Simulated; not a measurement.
# KZnF3 (Pm-3m): Hf_Zn, q = +2, part 3 of 3

Aim: the structure, spin and electronic states of Hf_Zn in KZnF3 (Pm-3m) with charge +2. The model is a cell of 40 host atoms with 1 Zn taken out and 1 Hf put in.

Plane-wave PAW DFT, PBEsol, r2SCAN and PBE; relaxation and single points of a defect supercell at fixed charge in a uniform background.

So far. Step 3 (Single point): Under PBEsol at one point at (¼, ¼, ¼), the highest filled state is spread over 17 of 40 atoms, and the lowest empty one, 4.85 eV above it, is spread over 31 of 40 atoms.

## (5) Single point, PBE

Level of this step: plane-wave PAW DFT, PBE; single point of a charged defect supercell on the structure relaxed with PBEsol.

PBE on the same structure is run to see how far the result rests on the functional, though not on the errors that semilocal functionals share.

File qp2.pbe/input.yaml:

```yaml
crystal:
  checkpoint: "../qp2.relax.run"
  host: checkpoint
total_charge: 2
basis:
  ecutwfc: 420
  xc_grid: 2
hamiltonian:
  xc: pbe
kpoints:
  mp_grid: { grid: [1, 1, 1], shift: [0.25, 0.25, 0.25] }
scf:
  occupations: { method: fermi_dirac, width: 0.01 }
  max_iter: 100
output:
  forces: true
  eigenvalues: true
  charged_corrections:
    epsilon: 2.43
    static_epsilon: 9.94
    defect_position: [0.75, 0.25, 0.25]
checkpoint:
  read: "../qp2.relax.run"
  write: "../qp2.pbe.run"
  compress: false
  write_wavefunctions: false
  write_every: 100000
```

Launch:

```bash
dft run input.yaml --threads 2 --pin off --max-ram 3768MiB --backend cpu --events-out ev --progress --plain --runs-dir out
```

Numbers of over 12 decimals in the logs are rounded to 6 here.

Output:

```text
[...]
Warning: checkpoint.read: hamiltonian.xc differs: saved pbesol, current pbe; the SCF iterates under this deck's functional from the saved state
[...]
Crystal: 40 atoms, lattice volume = 532.195 Å³
Basis set: ecut = 420 eV, 10395 PW (Γ), exchange–correlation on 120×120×120 points (8 copies of the dense FFT grid, shifted against one another)
Bands: 214, of which v1, the nominal top of the filled ones, is band 174 counted from 1 (173 counted from 0)
Symmetry: 1 space group operations
[...]
k-points: 1
[...]
SCF iter   8: F=-70711.030478 eV  HF=-70711.030478 eV  |F-HF|=4.25e-8  |Δ(HF+E_count)|=   5.49e-8  Δρ=2.88e-6  dr2=5.55e-8  ethr=2.87e-11  ⟨swp⟩=11.0  Hψ=1042  notcnv=0
SCF 1 converged in 8 iterations: F = -70711.030478 eV  dr2 = 5.55e-8
[...]
SCF converged after 8 iterations
Free energy (F): -70711.030478 eV
[...]
Internal energy: -70711.030478 eV  (E = F + TS)
E sigma→0 (E₀):  -70711.030478 eV
Fermi energy:    7.132637 eV
[...]
--- Forces (eV/Å), atoms counted from 1 ---
  atom   1  K     -0.03537103     0.03374973     0.03418003
  atom   2  Zn     0.00002481     0.00082536     0.00059603
  atom   3  F      0.14425934    -0.03710011    -0.03161467
  [... 2 atoms left out ...]
  atom   6  K     -0.03568513     0.03726524    -0.03499468
  [... 15 atoms left out ...]
  atom  22  Hf    -0.00224651     0.00174975     0.00236910
  atom  23  F     -0.14381148     0.03744315     0.03077589
  atom  24  F     -0.03787537    -0.14014580     0.01194132
  atom  25  F     -0.03515781    -0.01121353    -0.13736556
  atom  26  K      0.03363040     0.03770606    -0.03535439
  [... 3 atoms left out ...]
  atom  30  F      0.03542228     0.00888817     0.13499719
  atom  31  K      0.03505774    -0.03619408     0.03622226
  [... 2 atoms left out ...]
  atom  34  F      0.04018493     0.13894826    -0.01094066
  [... 6 atoms left out ...]
  max |Σ_I F_I| component: 2.33e-6 eV/Å
[...]
E_corr1          = +4.149446  (monopole, q²α_M/2εL)
[...]
--- Band table (eV) ---
[...]
```

Elapsed: 14 s, on 2 threads of Arm Neoverse V2, shared host; peak memory 0.94 GiB.

Under PBE at one point at (¼, ¼, ¼) the largest force component on this structure is 0.14 eV/Å, so it isn't at rest in these settings. Filled and empty levels lie 4.98 eV apart, against 4.85 eV under PBEsol at the same k-points.

Against step 4 (now PBE and cutoff 420 eV), the gap on the k-mesh goes from 5.70 to 4.98 eV.

## (6) A run that was set up wrongly

The same state is set up once more, with less care.

The cell differs from the one that the last finished run ended in (a 8.104 → 6.483 Å, b 8.104 → 6.483 Å, c 8.104 → 6.483 Å).

File qp2.try0/input.yaml:

```yaml
crystal:
  lattice:
    - [6.4830632, 0.0, 0.0]
    - [0.0, 6.4830632, 0.0]
    - [0.0, 0.0, 6.4830632]
  atoms:
    - { symbol: K, position: [0.01441492, -0.01415567, -0.01539883] }
    - { symbol: Zn, position: [0.25019475, 0.25016513, 0.24987746] }
    - { symbol: F, position: [-0.00725247, 0.22295326, 0.22804888] }
[... 2 atom lines left out ...]
    - { symbol: K, position: [0.01341219, -0.01280334, 0.5135216] }
[... 4 atom lines left out ...]
    - { symbol: K, position: [0.01390664, 0.51438333, -0.0137091] }
[... 9 atom lines left out ...]
    - { symbol: K, position: [0.48740904, -0.01449734, -0.01500548] }
    - { symbol: Hf, position: [0.7501827, 0.25022207, 0.24989025] }
    - { symbol: F, position: [0.50760177, 0.27738291, 0.27185342] }
    - { symbol: F, position: [0.72301594, 0.00695602, 0.2577102] }
    - { symbol: F, position: [0.72701915, 0.24476114, 0.00624943] }
    - { symbol: K, position: [0.48643902, -0.01405449, 0.51343425] }
[... 3 atom lines left out ...]
    - { symbol: F, position: [0.77342502, 0.25592726, 0.49353903] }
    - { symbol: K, position: [0.48700861, 0.51316399, -0.01382135] }
[... 2 atom lines left out ...]
    - { symbol: F, position: [0.77710148, 0.49352512, 0.24193651] }
[... 5 atom lines left out ...]
    - { symbol: F, position: [0.75037586, 0.74493706, 0.49661776] }
  host:
    repeats: [2, 2, 2]
    atoms:
      - { symbol: K, position: [0.0, 0.0, 0.0] }
      - { symbol: Zn, position: [0.5, 0.5, 0.5] }
      - { symbol: F, position: [0.0, 0.5, 0.5] }
      - { symbol: F, position: [0.5, 0.0, 0.5] }
      - { symbol: F, position: [0.5, 0.5, 0.0] }
total_charge: 2
basis:
  ecutwfc: 420
  xc_grid: 2
hamiltonian:
  xc: pbesol
kpoints:
  mp_grid: { grid: [1, 1, 1], shift: [0.25, 0.25, 0.25] }
scf:
  occupations: { method: fixed }
  max_iter: 60
output:
  forces: true
  eigenvalues: true
  charged_corrections:
    epsilon: 2.43
    static_epsilon: 9.94
    defect_position: [0.75, 0.25, 0.25]
```

Output:

```text
[...]
Crystal: 40 atoms, lattice volume = 272.484 Å³
Basis set: ecut = 420 eV, 5377 PW (Γ), exchange–correlation on 90×90×90 points (8 copies of the dense FFT grid, shifted against one another)
Bands: 214, of which v1, the nominal top of the filled ones, is band 174 counted from 1 (173 counted from 0)
Symmetry: 1 space group operations
[...]
k-points: 1
[...]
SCF iter   1: F=—  HF=-69852.012594 eV  |F-HF|=—  |Δ(HF+E_count)|=         —  Δρ=3.48e-2  dr2=2.07e0  ethr=1.77e-3  ⟨swp⟩=5.0  Hψ=786  notcnv=0  defer=37
[...]
SCF iter  10: F=-69851.216792 eV  HF=-69851.216792 eV  |F-HF|=1.02e-7  |Δ(HF+E_count)|=   1.20e-7  Δρ=7.64e-6  dr2=8.65e-8  ethr=2.87e-11  ⟨swp⟩=16.0  Hψ=1202  notcnv=0
SCF 1 converged in 10 iterations: F = -69851.216792 eV  dr2 = 8.65e-8
[...]
SCF converged after 10 iterations
Free energy (F): -69851.216792 eV
[...]
Internal energy: -69851.216792 eV  (E = F + TS)
E sigma→0 (E₀):  -69851.216792 eV
Fermi energy:    19.433746 eV
[...]
--- Forces (eV/Å), atoms counted from 1 ---
  atom   1  K     -1.49427337     1.44325528     1.38043293
  atom   2  Zn     0.00024077     0.00220967     0.00031082
  atom   3  F     17.68967823    -2.80327377    -2.25010506
  [... 2 atoms left out ...]
  atom   6  K     -1.60072038     1.52526560    -1.44420617
  [... 15 atoms left out ...]
  atom  22  Hf     0.01330544    -0.00977610     0.01972728
  atom  23  F    -17.67849415     2.79624594     2.26506677
  atom  24  F     -2.85176170   -17.52898455     0.75063185
  atom  25  F     -2.43006443    -0.61808979   -17.45006611
  atom  26  K      1.55050414     1.48054145    -1.44775682
  [... 3 atoms left out ...]
  atom  30  F      2.43703331     0.63890108    17.42817716
  atom  31  K      1.59452853    -1.51180793     1.45832787
  [... 2 atoms left out ...]
  atom  34  F      2.82802773    17.51339168    -0.76342840
  [... 6 atoms left out ...]
  max |Σ_I F_I| component: 1.77e-4 eV/Å
[...]
E_corr1          = +5.186808  (monopole, q²α_M/2εL)
[...]
--- Band table (eV) ---
[...]
```

The job ended after 9.1 s (2 threads; peak memory 0.64 GiB).

The run finished. A setting was moved off its sound value on purpose, so it serves as a test and not as the result.

The fault put into the input: a lattice far too small.

What was changed: crystal.lattice.

From the caveats of place-levels on the PBEsol run of this state at one point at (¼, ¼, ¼), each cut to its opening words:

- charge +2: how wide its charge is, is not read beside other atoms or cores, and a band state would take no correction
- charge +2: its alignment with the host at atomic sites is doubtful: the mean over the far sites moves by +0.1988 eV from their farther parts to their nearer, more than [...]

## (7) Outcome

| Property | Result |
| --- | --- |
| charge | +2 |
| total moment | none, the run has no spin polarisation |
| energy gained in the first finished relaxation of this state as set up | 1.27 eV, from the randomly displaced start |
| largest displacement from the ideal sites (PBEsol) | 0.29 Å |
| neighbours of Hf22 (PBEsol) | F 1.98, F 1.98, F 1.98, F 1.98, F 1.99, F 1.99 Å |
| correction by place-levels, image charge and alignment (PBEsol) | 2.19 eV |
| move of Hf22 off its site | 0.00 Å |
| highest filled state at the first k-point | spread over 17 of 40 atoms |
| lowest empty state at the first k-point | 4.85 eV above it, spread over 31 of 40 atoms |

**Reading.** At charge +2 the cell relaxes by 1.27 eV from its start (a figure that depends in part on that start) in its first finished relaxation; after the last one (PBEsol) atoms stand up to 0.29 Å from the ideal sites; at the first k-point the highest filled state is spread over 17 of 40 atoms and the lowest empty one lies 4.85 eV above it. place-levels (PBEsol) holds charge +2 at 0 μB, and puts (+2/+1) at 3.78 eV (with band filling) above the valence top, with a gap of 3.71 eV. The energy fell by 1.275 eV from the randomly displaced start; against the sites as typed, F23 ends farthest off, by 0.29 Å, once the mean shift is taken out. Limits: one k-point off the zone centre stands for the whole zone; the images are only 8.1 Å apart; PBEsol makes the gap too small and tends to spread out bound carriers; spin–orbit coupling, which can matter with heavy atoms, is left out.

[Logs are printed without paths, hosts, clocks, repeated set-up lines and the standing remarks that a program may print on its own settings, such as how far it seeks lower states.]

[Hosts, paths, dates, database ids (printed as entryN), source tags and the programs' standing remarks are cut or masked in the printed files.]

[A defect's name tells the site on which it was built; relaxed atoms can leave that site.]

[For some hosts the program warned that the k-mesh of the response run may be too coarse for force constants and the static dielectric constant; such warnings are not shown here.]
